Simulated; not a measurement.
# PbI2 (model structure): convergence and level of theory in optics

How far do the settings move the optical read-outs of PbI2 (model structure)? The structure is a model built here, which may or may not match a known phase.

Method: DFT, PBE, plane-wave PAW, default files, scalar-relativistic, independent-particle optical response without local fields.

## Step 1: Starting point

The cell holds 3 atoms: 1 Pb and 2 I. Cell: a = 4.373 Å, b = 4.373 Å, c = 30.989 Å, α = 90.0°, β = 90.0°, γ = 120.0°. All Ge replaced by Pb in a single layer of GeI2. Vacuum lies along c. The height across the vacuum is the one that the program set for its solve, not the one typed.

## Step 2: Relaxation

The structure was built or cut out here, so it is relaxed before any spectrum is computed.

This step: DFT, PBE, plane-wave PAW, default files, scalar-relativistic, relaxation.

Input file input.yaml:

```yaml
crystal:
  lattice:
    - [4.3728191, 0.0, 0.0]
    - [-2.18640955, 3.78697243, 0.0]
    - [0.0, 0.0, 19.395]
  atoms:
    - { symbol: Pb, position: [0.33333333, 0.66666667, 0.5] }
    - { symbol: I, position: [0.0, 0.0, 0.59266836] }
    - { symbol: I, position: [0.66666667, 0.33333333, 0.40733164] }
  periodic: [true, true, false]
kpoints:
  mp_grid: { grid: [7, 7, 1] }
scf:
  occupations: { method: fermi_dirac, width: 0.05 }
hamiltonian:
  xc: pbe
  pseudopotentials: { kind: paw }
output:
  forces: true
  stress: true
relax:
  f_tol: 0.02
  max_steps: 50
  cell: {}
```

On the command line:

```
> dft run input.yaml --threads 4 --pin off --max-ram 8192MiB --backend cpu --events-out ev --progress --plain --runs-dir out
```

Numbers of over 12 decimals in the logs are rounded to 6 here.

The log of the run:

```text
[...]
F+E_penalty+E_count = -26934.24001596 eV   max|allowed force component| = 6.430e-3 eV/Å   (the final SCF, on the basis selected at the relaxed cell)
  cell:  # Å, volume = 584.7355 Å³
    - [4.667767, 0, 0]
    - [-2.333883, 4.042404, 0]
    - [0, 0, 30.9892113688]
  atoms:
    - { symbol: Pb, position: [0.333333, 0.666667, 0.312931] }
    - { symbol: I, position: [3.2821911423767897e-19, 6.564382284753582e-19, 0.373097] }
    - { symbol: I, position: [0.666667, 0.333333, 0.252766] }
[key lines of the parts left out:]
SCF converged after 9 iterations
Free energy (F): -26934.240016 eV
Fermi energy:    -5.146670 eV
P = ½ c Tr σ = -0.0032 N/m
```

Wall time 11 s (4 threads of Intel Xeon Platinum 8488C (Sapphire Rapids), shared host); peak memory 0.97 GiB; 40 s of CPU time.

With the open boundary the program solves in a cell lengthened to 31.0 Å along the normal; volumes below are of that cell.

Relaxation path:

```
step  energy less that of the first step (eV)  largest force component (eV/Å)  volume (Å³)
   1                                   0.0000                          1.0032       513.17
   2                                  -0.2516                          0.0018       526.73
   3                                  -0.2822                          0.0202       543.18
   4                                  -0.3115                          0.0194       579.30
   5                                  -0.3121                          0.0064       584.74
  6*                                  -0.3135                          0.0064       584.74
```

Relaxation steps marked * repeat the geometry before them on a plane-wave basis chosen anew for their cell, so energy and pressure can jump there.

Forces are held to the 12 operations that the run works with; a distortion that breaks them can't arise in this run.

```
cell as run  before  after  change
      a (Å)   4.373  4.668  +6.7 %
      b (Å)   4.373  4.668  +6.7 %
```

The atoms that moved most (Å, along periodic axes as changes of fractional coordinates times the final cell, across vacuum about the mean position):

```
atom     dx     dy      dz  length
  I3  0.000  0.000  -0.067   0.067
  I2  0.000  0.000   0.067   0.067
```

Final coordinates:

```cif
data_structure
_symmetry_space_group_name_H-M 'P 1'
_symmetry_Int_Tables_number 1
_cell_length_a 4.6678
_cell_length_b 4.6678
_cell_length_c 30.9892
_cell_angle_alpha 90.000
_cell_angle_beta 90.000
_cell_angle_gamma 120.000
_cell_volume 584.74
loop_
_atom_site_label
_atom_site_type_symbol
_atom_site_fract_x
_atom_site_fract_y
_atom_site_fract_z
_atom_site_occupancy
Pb1 Pb 0.33333 0.66667 0.31293 1
I2 I 0.00000 0.00000 0.37310 1
I3 I 0.66667 0.33333 0.25277 1
```

The relaxation ends with a largest force component of 0.0064 eV/Å.

## Step 3: Spectrum

The spectrum is a sum over vertical transitions between filled and empty bands at the fixed density, so many empty bands are needed.

This step: DFT, PBE, plane-wave PAW, default files, scalar-relativistic, independent-particle optical response without local fields.

Input file input.yaml:

```yaml
crystal:
  lattice:
    - [4.6677666308, 0.0, 0.0]
    - [-2.3338833154, 4.0424044812, 0.0]
    - [0.0, 0.0, 18.73]
  atoms:
    - { symbol: Pb, position: [0.3333333333, 0.6666666667, 0.5] }
    - { symbol: I, position: [0.0, 0.0, 0.5995449117] }
    - { symbol: I, position: [0.6666666667, 0.3333333333, 0.4004550883] }
kpoints:
  mp_grid: { grid: [7, 7, 1] }
scf:
  occupations: { method: fixed }
hamiltonian:
  xc: pbe
  pseudopotentials: { kind: paw }
output:
  optics:
    e_range: [0, 20]
    de: 0.05
    sigma: 0.1
    nscf_kmesh: { grid: [12, 12, 1] }
    bands: { spectra_wanted_up_to: 20 }
```

The log of the run:

```text
[...]
Crystal: 3 atoms, lattice volume = 353.416 Å³
Basis set: ecut = 420 eV, 6873 PW (Γ)
Bands: 29, of which v1, the nominal top of the filled ones, is band 24 counted from 1 (23 counted from 0)
[...]
k-points: 8 of 49
[...]
SCF 1 converged in 9 iterations: F = -26934.240008 eV  dr2 = 3.62e-12
[...]
SCF converged after 9 iterations
Free energy (F): -26934.240008 eV
[...]
Fermi energy:    -2.464670 eV
[...]
(head of the table of spectra)
# eps_inf(xx yy zz) = 3.191620 3.191620 2.885071
# eps_inf_bands = all
# eps_inf_summed_bands(xx yy zz) = 3.170899 3.170899 2.864354
# eps_inf_completed(xx yy zz) = 3.191620 3.191620 2.885071
# k_sum = mesh_cells
# eps2_relative_error = 0.0011
# eps_inf_relative_error = 0.0038
# f_sum_n_eff(xx yy zz) = 35.090422 35.090422 35.060078 of n_electrons = 48.000000
# f_sum_n_eff_momentum_only(xx yy zz) = 19.527168 19.527168 19.529297
# n_bands = 128
# n_bands_set_by = photon_energy
# valid_up_to_ev = 27.162847
# evaluated_top_ev = 72.250000
# all_electron_strengths = true
# band_completion = completed
# lanczos_steps = 7
# wanted_up_to_ev = 20.000000
# change_inside_cells = 0.0018 (estimated)
```

Wall time 32 s (4 threads); peak memory 1.8 GiB.

Numbers from this step:

```
static polarisability along x                         : 3.267 Å
onset (0.5 % absorbance, or the direct gap if higher) : 2.918 eV
strongest absorbance peak                             : 3.933 eV
peak absorbance                                       : 24.37 %
least direct gap on the mesh                          : 2.879 eV
bands summed                                          : 128
spectra valid up to                                   : 27.16 eV
program's estimate of the k-sum error in Im epsilon   : 0.11 %
electrons in the f-sum                                : 35.09
```

Absorbance of the free sheet, E ∥ x or y against photon energy; read off at these points:

```
photon energy (eV)  absorbance of the free sheet, E ∥ x or y (%)
              2.50                                             0
              3.00                                          1.95
              3.50                                          14.7
              4.00                                          23.8
              4.50                                          16.4
              5.00                                          12.5
              5.50                                          1.25
              6.00                                         0.802
              6.50                                          5.23
              7.00                                          3.51
              7.50                                          16.1
              8.00                                          10.1
              8.50                                          7.66
              9.00                                          7.36
              9.50                                          8.44
             10.00                                          7.88
             10.50                                          8.10
             11.00                                          8.84
             11.50                                          5.26
             12.00                                          4.07
             12.50                                          3.81
             13.00                                          3.28
             13.50                                          2.95
             14.00                                          2.66
             14.50                                          4.01
             15.00                                          5.17
             15.50                                          2.40
             16.00                                          2.63
             16.50                                          1.91
             17.00                                          1.83
             17.50                                          1.45
             18.00                                          1.36
             18.50                                          1.47
             19.00                                          2.17
             19.50                                          4.08
             19.85                                          7.84
             20.00                                          5.12
```

The most distinct maxima of the absorbance of the free sheet, E ∥ x or y lie at 3.95, 7.55 and 19.85 eV, the highest at 3.95 eV. 

## Step 4: Spin-orbit coupling

Does spin-orbit coupling matter here? It needs spinor wave functions, so it costs several times more.

This step: DFT, PBE, plane-wave PAW, default files, with spin-orbit coupling, independent-particle optical response without local fields.

input.yaml, as its differences from that of step 3:

```diff
@@ -15,3 +15,6 @@
   xc: pbe
-  pseudopotentials: { kind: paw }
+  pseudopotentials: { kind: paw_fr }
+magnetization:
+  noncollinear: true
+  spin_orbit: true
 output:
```

The log of the run:

```text
[...]
Crystal: 3 atoms, lattice volume = 353.416 Å³
Basis set: ecut = 420 eV, 6873 PW (Γ)
Bands: 58, of which v1, the nominal top of the filled ones, is band 48 counted from 1 (47 counted from 0)
[...]
k-points: 8 of 49
[...]
SCF 1 converged in 11 iterations: F = -26978.811340 eV  dr2 = 1.04e-12
[...]
SCF converged after 11 iterations
Magnetization: |M| = 0.0000 μB,  M = (+0.0000, +0.0000, +0.0000) μB
[...]
Free energy (F): -26978.811340 eV
[...]
Fermi energy:    -2.334440 eV
[...]
(head of the table of spectra)
# eps_inf(xx yy zz) = 3.551477 3.551477 3.050455
# eps_inf_bands = all
# eps_inf_summed_bands(xx yy zz) = 3.530587 3.530587 3.029562
# eps_inf_completed(xx yy zz) = 3.551477 3.551477 3.050455
# k_sum = mesh_cells
# eps2_relative_error = 0.0007
# eps_inf_relative_error = 0.0040
# f_sum_n_eff(xx yy zz) = 34.986323 34.986323 34.958214 of n_electrons = 48.000000
# f_sum_n_eff_momentum_only(xx yy zz) = 19.514470 19.514470 19.520103
# n_bands = 256
# n_bands_set_by = photon_energy
# valid_up_to_ev = 26.988787
# evaluated_top_ev = 73.100000
# all_electron_strengths = true
# band_completion = completed
# lanczos_steps = 5
# wanted_up_to_ev = 20.000000
# change_inside_cells = 0.0003 (estimated)
```

Run time: 6.2 min. Hardware: 4 threads; peak memory 4.4 GiB.

Numbers from this step:

```
static polarisability along x                         : 3.803 Å
onset (0.5 % absorbance, or the direct gap if higher) : 2.001 eV
strongest absorbance peak                             : 3.152 eV
peak absorbance                                       : 15.35 %
least direct gap on the mesh                          : 2.001 eV
bands summed                                          : 256
spectra valid up to                                   : 26.99 eV
program's estimate of the k-sum error in Im epsilon   : 0.07 %
electrons in the f-sum                                : 34.99
```

The absorbance of the free sheet has structure finer than the step of the table below, so its rows give means over 1 eV, whole bins alone (the curve runs from 0 to 20 eV). Peaks (eV: height): base run 4.0: 24.3, 7.5: 16.2, 19.9: 7.84; spin-orbit coupling 3.1: 15.4, 4.5: 13.4, 6.3: 5.79, 7.2: 10.4, 8.0: 12.3, 19.2: 5.33.

The runs together. Absorbance of the free sheet against photon energy; means over each step:

```
photon energy (eV)  base run (%)  spin-orbit coupling (%)
                 1             0                        0
                 2             0                     2.58
                 3          3.52                     9.29
                 4          19.6                     10.4
                 5          9.78                     10.1
                 6          1.81                     4.85
                 7          5.22                     6.68
                 8          11.1                     9.42
                 9          7.28                     7.80
                10          7.98                     7.74
                11          7.38                     7.17
                12          4.41                     4.49
                13          3.12                     3.40
                14          3.04                     3.46
                15          4.08                     3.65
                16          2.41                     2.66
                17          1.73                     1.89
                18          1.41                     1.78
                19          2.57                     3.82
```

The static polarisability goes from 3.27 to 3.80 Å, the least direct gap goes from 2.88 to 2.00 eV, the onset goes from 2.92 to 2.00 eV and the strongest peak, at 3.93 eV before, now lies at 3.15 eV, at 12 times the base run's time.

## Step 5: One more variant

In this try the input is made faulty on purpose, to show what that does.

This step: DFT, PBE, plane-wave PAW, default files, scalar-relativistic, independent-particle optical response without local fields.

input.yaml, the sections that differ from step 4:

```yaml
scf:
  occupations: { method: fixed }
  n_extra_bands: 2
  max_iter: 60
hamiltonian:
  xc: pbe
  pseudopotentials: { kind: paw }
output:
  optics:
    e_range: [0, 20]
    de: 0.05
    sigma: 0.1
    nscf_kmesh: { grid: [12, 12, 1] }
    bands: scf
# crystal, kpoints: as in step 4
# magnetization: removed
```

The log of the run:

```text
[...]
Crystal: 3 atoms, lattice volume = 353.416 Å³
Basis set: ecut = 420 eV, 6873 PW (Γ)
Bands: 26, of which v1, the nominal top of the filled ones, is band 24 counted from 1 (23 counted from 0)
Symmetry: 12 space group operations
[...]
k-points: 8 of 49
[...]
SCF iter   1: F=—  HF=-26934.239967 eV  |F-HF|=—  |Δ(HF+E_count)|=         —  Δρ=5.38e-4  dr2=3.47e-3  ethr=1.77e-3  ⟨swp⟩=5.5  Hψ=801  notcnv=0
[...]
SCF iter   9: F=-26934.240008 eV  HF=-26934.240008 eV  |F-HF|=1.46e-11  |Δ(HF+E_count)|=  2.18e-11  Δρ=2.77e-8  dr2=3.90e-12  ethr=1.00e-12  ⟨swp⟩=4.2  Hψ=667  notcnv=0
SCF 1 converged in 9 iterations: F = -26934.240008 eV  dr2 = 3.90e-12
[...]
NSCF: frozen V_eff on 19 k-points
[...]
SCF converged after 9 iterations
Free energy (F): -26934.240008 eV
[...]
Internal energy: -26934.240008 eV  (E = F + TS)
E sigma→0 (E₀):  -26934.240008 eV
Fermi energy:    -2.464669 eV
[...]
--- Band table (eV; the first three rows and the last of 8) ---
  k-point 0: bands = [... 20 lower, -3.1842, -2.9583, -2.9583, -2.8183, 0.0641, 1.0019]
  k-point 1: bands = [... 20 lower, -3.3947, -3.2447, -2.9226, -2.4983, 0.4907, 1.0285]
  k-point 2: bands = [... 20 lower, -3.7545, -3.1905, -2.9676, -2.6299, 0.7253, 1.4810]
  k-point 7: bands = [... 20 lower, -4.2517, -3.3126, -3.1312, -2.5455, 1.4379, 1.5847]
```

It took 12 s on 4 threads; peak memory 0.91 GiB; 42 s of CPU time.

The run finished. A setting was moved off its sound value on purpose, so it serves as a test and not as the result.

The fault put into the input: too few empty bands for the window (output.optics.bands = "scf" and scf.n_extra_bands = 2).

The cure is to go back to the base run's input.

The static polarisability goes from 3.27 to 2.04 Å, the least direct gap stays at 2.88 eV and the onset stays at 2.92 eV, in 37 % of the base run's time.

The runs together. Absorbance of the free sheet against photon energy; read off at these points:

```
photon energy (eV)  sound run (%)  this run (%)
              2.50              0             0
              3.00           1.95          1.97
              3.50           14.7             -
              4.00           23.8             -
              4.50           16.4             -
              5.00           12.5             -
              5.50           1.25             -
              6.00          0.802             -
              6.50           5.23             -
              7.00           3.51             -
              7.50           16.1             -
              8.00           10.1             -
              8.50           7.66             -
              9.00           7.36             -
              9.50           8.44             -
             10.00           7.88             -
             10.50           8.10             -
             11.00           8.84             -
             11.50           5.26             -
             12.00           4.07             -
             12.50           3.81             -
             13.00           3.28             -
             13.50           2.95             -
             14.00           2.66             -
             14.50           4.01             -
             15.00           5.17             -
             15.50           2.40             -
             16.00           2.63             -
             16.50           1.91             -
             17.00           1.83             -
             17.50           1.45             -
             18.00           1.36             -
             18.50           1.47             -
             19.00           2.17             -
             19.50           4.08             -
             19.85           7.84             -
             20.00           5.12             -
```

(Continued in part 2 of 2.)

[Logs are printed without paths, hosts, clocks, repeated set-up lines and the standing remarks that a program may print on its own settings, such as how far it seeks lower states.]

[Hosts, paths, dates, database ids (printed as entryN), source tags and the programs' standing remarks are cut or masked in the printed files.]
